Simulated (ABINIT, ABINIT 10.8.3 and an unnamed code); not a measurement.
**KRb2ScF6 (Fm-3m): one GW calculation in two programs**

Aim: repeat a many-body step on KRb2ScF6 (Fm-3m) in a second program.

Program: ABINIT 10.8.3 and the unnamed code. Level of theory: LDA and many-body steps on it, plane waves. Results are calculated unless marked as measured.

Report form: the programs' logs are mostly left out.

### 1. The starting structure

Symmetry: Fm-3m, No. 225, cubic system. The conventional cell has a = 9.019 Å, b = 9.019 Å, c = 9.019 Å, α = 90.00°, β = 90.00°, γ = 90.00°. Nearest to K lie 6 F at 2.53 Å. Nearest to Rb lie 12 F at 3.20 Å. Nearest to Sc lie 6 F at 1.98 Å. Nearest to F lie 1 Sc at 1.98 Å and 1 K at 2.53 Å and 4 Rb at 3.20 Å. Farther neighbours and most contacts between anions are not listed.

As a file:

```cif
data_structure
_symmetry_space_group_name_H-M 'Fm-3m'
_symmetry_Int_Tables_number 225
_cell_length_a 9.0190
_cell_length_b 9.0190
_cell_length_c 9.0190
_cell_angle_alpha 90.000
_cell_angle_beta 90.000
_cell_angle_gamma 90.000
_cell_volume 733.63
loop_
_atom_site_label
_atom_site_type_symbol
_atom_site_symmetry_multiplicity
_atom_site_Wyckoff_symbol
_atom_site_fract_x
_atom_site_fract_y
_atom_site_fract_z
_atom_site_occupancy
K1 K 4 b 0.50000 0.00000 0.00000 1
Rb1 Rb 8 c 0.25000 0.75000 0.75000 1
Sc1 Sc 4 a 0.00000 0.00000 0.00000 1
F1 F 24 e 0.22000 0.00000 0.00000 1
```

The cell and positions come from the Crystallography Open Database and are kept as given unless a step says otherwise.

### 2. Empty states on the mesh, 2×2×2 mesh, 456 bands

This step: ABINIT 10.8.3; DFT, LDA, plane waves, norm-conserving pseudopotentials.

The sums over transitions need many empty states on a uniform mesh; this step solves for them.

The input, run.abi:

```
acell 3*1.0 Angstrom
rprim 
  0.000000000000 4.509500000000 4.509500000000
  4.509500000000 0.000000000000 4.509500000000
  4.509500000000 4.509500000000 0.000000000000
ntypat 4
znucl 19 37 21 9
natom 10
typat 1 2 2 3 4 4 4 4 4 4
xred 
  0.500000000000 0.500000000000 0.500000000000
  0.250000000000 0.250000000000 0.250000000000
  0.750000000000 0.750000000000 0.750000000000
  0.000000000000 -0.000000000000 0.000000000000
  0.780000000000 0.220000000000 0.220000000000
  0.220000000000 0.780000000000 0.220000000000
  0.220000000000 0.780000000000 0.780000000000
  0.780000000000 0.220000000000 0.780000000000
  0.220000000000 0.220000000000 0.780000000000
  0.780000000000 0.780000000000 0.220000000000
pp_dirpath "pseudos"
pseudos "K.upf, Rb.upf, Sc.upf, F.upf"
ecut 36
ngkpt 2 2 2
nshiftk 1
shiftk 0 0 0
kptopt 1
chksymbreak 0
iscf -2
irdden 1
istwfk *1
nband 456
nbdbuf 40
tolwfr 1e-09
nstep 60
prtvol 0
indata_prefix "in"
outdata_prefix "out"
tmpdata_prefix "tmp"
```

Started as:

```console
$ OMP_NUM_THREADS=2 mpirun -n 3 abinit run.abi > log
```

This step gave:

| Property | Result |
| --- | --- |
| gap | 6.248 eV |
| k of the valence top | 0, 0, 0 |
| k of the conduction bottom | 0, 0, 0 |
| least direct gap | 6.248 eV |
| k points computed | 3 |
| lowest point of the top converged band, above the valence top | 89.9687 eV |

On this mesh the gap is 6.248 eV.

The density comes from a self-consistent run that is not shown.

### 3. Screening, 2×2×2 mesh, 193 bands, screening to 141.5 eV

The RPA dielectric matrix is built and inverted for each q.

This step: RPA screening on LDA, plane waves, norm-conserving pseudopotentials.

Changes to run.abi since step 2:

```diff
@@ -28,10 +28,11 @@
 chksymbreak 0
-iscf -2
-irdden 1
 istwfk *1
-nband 456
-nbdbuf 40
-tolwfr 1e-09
-nstep 60
-prtvol 0
+occopt 1
+irdwfk 1
+optdriver 3
+nband 193
+ecuteps 5.2
+inclvkb 2
+awtr 1
+symchi 1
 indata_prefix "in"
```

Started as:

```console
$ OMP_NUM_THREADS=1 mpirun -n 8 abinit run.abi > log
```

Numbers from this step:

| Quantity | Value |
| --- | --- |
| ε∞ with local fields, on this mesh, along the program's q direction | 2.076 |
| the same without local fields | 2.307 |
| plasma frequency | 24.52 eV |
| plane waves in the screening matrix | 725 |

Local fields lower ε∞ by 10 %. On a Γ-centred mesh this coarse the value itself is usually too large, while a short band sum pulls it down.

### 4. ABINIT, norm-conserving, Godby-Needs plasmon pole

The self-energy is evaluated for the states that the input lists, and the levels follow from it, in one-shot runs by the linearised quasiparticle equation.

This step: G0W0 on LDA, plane waves, norm-conserving pseudopotentials.

Changes to run.abi since step 3:

```diff
@@ -31,8 +31,15 @@
 irdwfk 1
-optdriver 3
+optdriver 4
 nband 193
+gwcalctyp 0
+ecutsigx 36
+symsigma 1
+nkptgw 1
+kptgw 
+  0.0000000000 0.0000000000 0.0000000000
+bdgw 
+  38 44
 ecuteps 5.2
-inclvkb 2
-awtr 1
-symchi 1
+irdscr 1
+ppmodel 1
 indata_prefix "in"
```

Numbers from this step:

| Quantity | Value |
| --- | --- |
| G0W0 gap on the points computed | 9.827 eV |
| starting gap on the mesh | 6.248 eV |
| k of the valence top | 0, 0, 0 |
| k of the conduction bottom | 0, 0, 0 |
| Z at the valence top | 0.801 |
| Z at the conduction bottom | 0.897 |
| least direct G0W0 gap on the computed points | 9.827 eV |

The gap on the mesh goes from 6.25 eV to 9.83 eV, a correction of +3.58 eV.

### 5. Screening, 2×2×2 mesh, 193 bands, screening to 141.5 eV

This step: RPA screening on LDA, plane waves, norm-conserving pseudopotentials.

Changes to run.abi since step 4:

```diff
@@ -31,15 +31,14 @@
 irdwfk 1
-optdriver 4
+optdriver 3
 nband 193
-gwcalctyp 0
-ecutsigx 36
-symsigma 1
-nkptgw 1
-kptgw 
-  0.0000000000 0.0000000000 0.0000000000
-bdgw 
-  38 44
 ecuteps 5.2
-irdscr 1
-ppmodel 1
+inclvkb 2
+awtr 1
+symchi 1
+gwcalctyp 2
+nfreqre 16
+freqremax 40 eV
+nfreqim 8
+spmeth 1
+nomegasf 120
 indata_prefix "in"
```

Numbers from this step:

```
ε∞ with local fields, on this mesh, along the program's q direction : 2.077
the same without local fields                                       : 2.308
plasma frequency                                                    : 24.52 eV
plane waves in the screening matrix                                 : 725
```

### 6. ABINIT, norm-conserving, contour deformation

This step: G0W0 on LDA, plane waves, norm-conserving pseudopotentials.

Changes to run.abi since step 5:

```diff
@@ -31,14 +31,15 @@
 irdwfk 1
-optdriver 3
+optdriver 4
 nband 193
+gwcalctyp 2
+ecutsigx 36
+symsigma 1
+nkptgw 1
+kptgw 
+  0.0000000000 0.0000000000 0.0000000000
+bdgw 
+  38 44
 ecuteps 5.2
-inclvkb 2
-awtr 1
-symchi 1
-gwcalctyp 2
-nfreqre 16
-freqremax 40 eV
-nfreqim 8
-spmeth 1
-nomegasf 120
+irdscr 1
+gwmem 01
 indata_prefix "in"
```

This step gave:

- G0W0 gap on the points computed: 9.792 eV
- starting gap on the mesh: 6.248 eV
- k of the valence top: 0, 0, 0
- k of the conduction bottom: 0, 0, 0
- Z at the valence top: 0.78
- Z at the conduction bottom: 0.89
- least direct G0W0 gap on the computed points: 9.792 eV

Against G0W0 in ABINIT (2×2×2 mesh, 193 bands, screening to 141.5 eV, Godby-Needs plasmon pole), the gap moves by −0.035 eV.

### 7. The unnamed code, norm-conserving, Godby-Needs plasmon pole

This step: unnamed code; G0W0 on LDA, plane waves, norm-conserving pseudopotentials.

G0W0 replaces the xc potential by the self-energy, built once from these orbitals. Only a window of levels is corrected, while the sums run over the empty bands that the input names.

The input, input.yaml:

```yaml
crystal:
  lattice:
    - [0.0, 4.5095, 4.5095]
    - [4.5095, 0.0, 4.5095]
    - [4.5095, 4.5095, 0.0]
  atoms:
    - { symbol: K, position: [0.5, 0.5, 0.5] }
    - { symbol: Rb, position: [0.25, 0.25, 0.25] }
    - { symbol: Rb, position: [0.75, 0.75, 0.75] }
    - { symbol: Sc, position: [0.0, 0.0, 0.0] }
    - { symbol: F, position: [0.78, 0.22, 0.22] }
    - { symbol: F, position: [0.22, 0.78, 0.22] }
    - { symbol: F, position: [0.22, 0.78, 0.78] }
    - { symbol: F, position: [0.78, 0.22, 0.78] }
    - { symbol: F, position: [0.22, 0.22, 0.78] }
    - { symbol: F, position: [0.78, 0.78, 0.22] }
kpoints:
  mp_grid: { grid: [2, 2, 2] }
hamiltonian:
  xc: lda
  pseudopotentials: { kind: nc, accuracy: standard }
scf:
  occupations: { method: fixed }
gw:
  n_empty_bands: 153
  ecut_chi: 141.5
  qp_bands: [v2, c2]
  qp_kpoints: [[0.0, 0.0, 0.0]]
  screening: { model: godby_needs }
  pair_densities: pseudo
  plasmon_pole_fit_frequency: 24.5242
basis:
  ecutwfc: 979.61
```

Started as:

```console
$ dft run input.yaml --threads 8 --pin off --max-ram 14745MiB --backend cpu --events-out ev --progress --plain --runs-dir out
```

It took 4.9 s on 8 threads; peak memory 1.4 GiB; 32 s of CPU time.

This step gave:

```
G0W0 gap on the points computed : 9.987 eV
starting gap on the mesh        : 6.246 eV
Z at the valence top            : 0.7962
Z at the conduction bottom      : 0.8918
k of the valence top            : 0, 0, 0
k of the conduction bottom      : 0, 0, 0
gap by the linearised equation  : 10.02 eV
```

Against G0W0 in ABINIT (2×2×2 mesh, 193 bands, screening to 141.5 eV, Godby-Needs plasmon pole), the gap moves by +0.160 eV.

### 8. The unnamed code, PAW, contour deformation

This step: G0W0 on LDA, plane waves, PAW.

Changes to input.yaml since step 7:

```diff
@@ -20,3 +20,2 @@
   xc: lda
-  pseudopotentials: { kind: nc, accuracy: standard }
 scf:
@@ -28,6 +27,2 @@
   qp_kpoints: [[0.0, 0.0, 0.0]]
-  screening: { model: godby_needs }
-  pair_densities: pseudo
-  plasmon_pole_fit_frequency: 24.5242
-basis:
-  ecutwfc: 979.61
+  screening: { model: contour_deformation }
```

The job ended after 3 s (8 threads; peak memory 0.76 GiB; 17 s of CPU time).

This step gave:

- G0W0 gap on the points computed: 9.700 eV
- starting gap on the mesh: 6.230 eV
- Z at the valence top: 0.7746
- Z at the conduction bottom: 0.8846
- k of the valence top: 0, 0, 0
- k of the conduction bottom: 0, 0, 0
- gap by the linearised equation: 9.753 eV

Against G0W0 in ABINIT (2×2×2 mesh, 193 bands, screening to 141.5 eV, contour deformation), the gap moves by −0.092 eV.

### 9. The unnamed code, norm-conserving, contour deformation

This step: G0W0 on LDA, plane waves, norm-conserving pseudopotentials.

Changes to input.yaml since step 8:

```diff
@@ -20,2 +20,3 @@
   xc: lda
+  pseudopotentials: { kind: nc, accuracy: standard }
 scf:
@@ -28 +29,4 @@
   screening: { model: contour_deformation }
+  pair_densities: pseudo
+basis:
+  ecutwfc: 979.61
```

It took 4.7 s on 8 threads; peak memory 1.4 GiB.

Numbers from this step:

```yaml
g0w0_gap_on_the_points_computed: 9.922 eV
starting_gap_on_the_mesh: 6.246 eV
k_of_the_valence_top: 0, 0, 0
k_of_the_conduction_bottom: 0, 0, 0
gap_by_the_linearised_equation: 9.989 eV
```

Against G0W0 in ABINIT (2×2×2 mesh, 193 bands, screening to 141.5 eV, contour deformation), the gap moves by +0.130 eV.

### 10. The runs together

Times are wall times on the hardware named with each run, good to a factor of about two.

| run | mesh | bands | screening cutoff (eV) | DFT gap (eV) | gap on the mesh (eV) | direct (eV) | ε∞ used | time |
| --- | --- | --- | --- | --- | --- | --- | --- | --- |
| ABINIT, norm-conserving, Godby-Needs plasmon pole | 2×2×2 | 193 | 141.5 | 6.248 | 9.827 | 9.827 | 2.08 | - |
| ABINIT, norm-conserving, contour deformation | 2×2×2 | 193 | 141.5 | 6.248 | 9.792 | 9.792 | 2.08 | - |
| unnamed code, norm-conserving, Godby-Needs plasmon pole | 2×2×2 | 193 | 141.5 | 6.246 | 9.987 | - | 2.08 | 4.9 s |
| unnamed code, PAW, contour deformation | 2×2×2 | 193 | 141.5 | 6.230 | 9.700 | - | 2.09 | 3 s |
| unnamed code, norm-conserving, contour deformation | 2×2×2 | 193 | 141.5 | 6.246 | 9.922 | - | 2.08 | 4.7 s |

### 11. Outcome

- ABINIT, norm-conserving, Godby-Needs plasmon pole: 9.827 eV
- ABINIT, norm-conserving, contour deformation: 9.792 eV
- unnamed code, norm-conserving, Godby-Needs plasmon pole: 9.987 eV
- unnamed code, PAW, contour deformation: 9.700 eV
- unnamed code, norm-conserving, contour deformation: 9.922 eV
- known limits: not at the basis limit; no spin-orbit coupling; coarse k mesh

unnamed code, norm-conserving, Godby-Needs plasmon pole lies +0.160 eV from ABINIT, norm-conserving, Godby-Needs plasmon pole; the starts differ by −0.002 eV and the shifts by +0.162 eV. The unnamed code solves the quasiparticle equation for its root while ABINIT linearises it; linearised, the unnamed code gives 10.022 eV, +0.195 eV from ABINIT. The unnamed code, PAW, contour deformation lies −0.092 eV from ABINIT, norm-conserving, contour deformation; the starts differ by −0.018 eV and the shifts by −0.074 eV. The unnamed code solves the quasiparticle equation for its root while ABINIT linearises it; linearised, the unnamed code gives 9.753 eV, −0.039 eV from ABINIT. The unnamed code, norm-conserving, contour deformation lies +0.130 eV from ABINIT, norm-conserving, contour deformation; the starts differ by −0.002 eV and the shifts by +0.132 eV. The unnamed code solves the quasiparticle equation for its root while ABINIT linearises it; linearised, the unnamed code gives 9.989 eV, +0.197 eV from ABINIT. Rows with PAW differ in potentials and in the treatment of core-valence exchange; only pairs with norm-conserving files and the same frequency model test the programs themselves. The unnamed code builds its density on the GW mesh itself and its time holds the whole chain; ABINIT read a density from a denser mesh. Bands and cutoff are finite, so the gap is not at the basis limit. The miss can reach some tenths of an eV and take either sign; the mesh is an error of its own. In the G0W0 runs levels were corrected at 1 k point alone, so a gap called «on the mesh» is the least over those, and an edge elsewhere would be missed. The 2×2×2 mesh is coarse for this cell (its supercell is 13 Å along the shortest edge). The RPA ε∞ on it, from the LDA start, is 2.08; such meshes misread the long-range screening, most where the gap is narrow. The many-body steps are scalar-relativistic: spin-orbit coupling is not in them.

[Paths, hosts, dates, memory and timing lines, banners, echoed tables and standing remarks are left out of the program output.]

[Logs are printed without paths, hosts, clocks, repeated set-up lines and the standing remarks that a program may print on its own settings, such as how far it seeks lower states.]

[Runs of the session that timed out or met a known fault of the program may be left out.]

[Hosts, paths, dates, database ids (printed as entryN), source tags and the programs' standing remarks are cut or masked in the printed files.]

[G0W0 gaps are taken among the corrected bands and points alone; a level outside them can change the order at an edge.]

[Where the unnamed code stands beside ABINIT at settings called matched, ABINIT's density can come from a denser mesh and the files from another edition; pairs whose starting gaps differed by over 0.03 eV were left out, so agreement reads better than it is.]
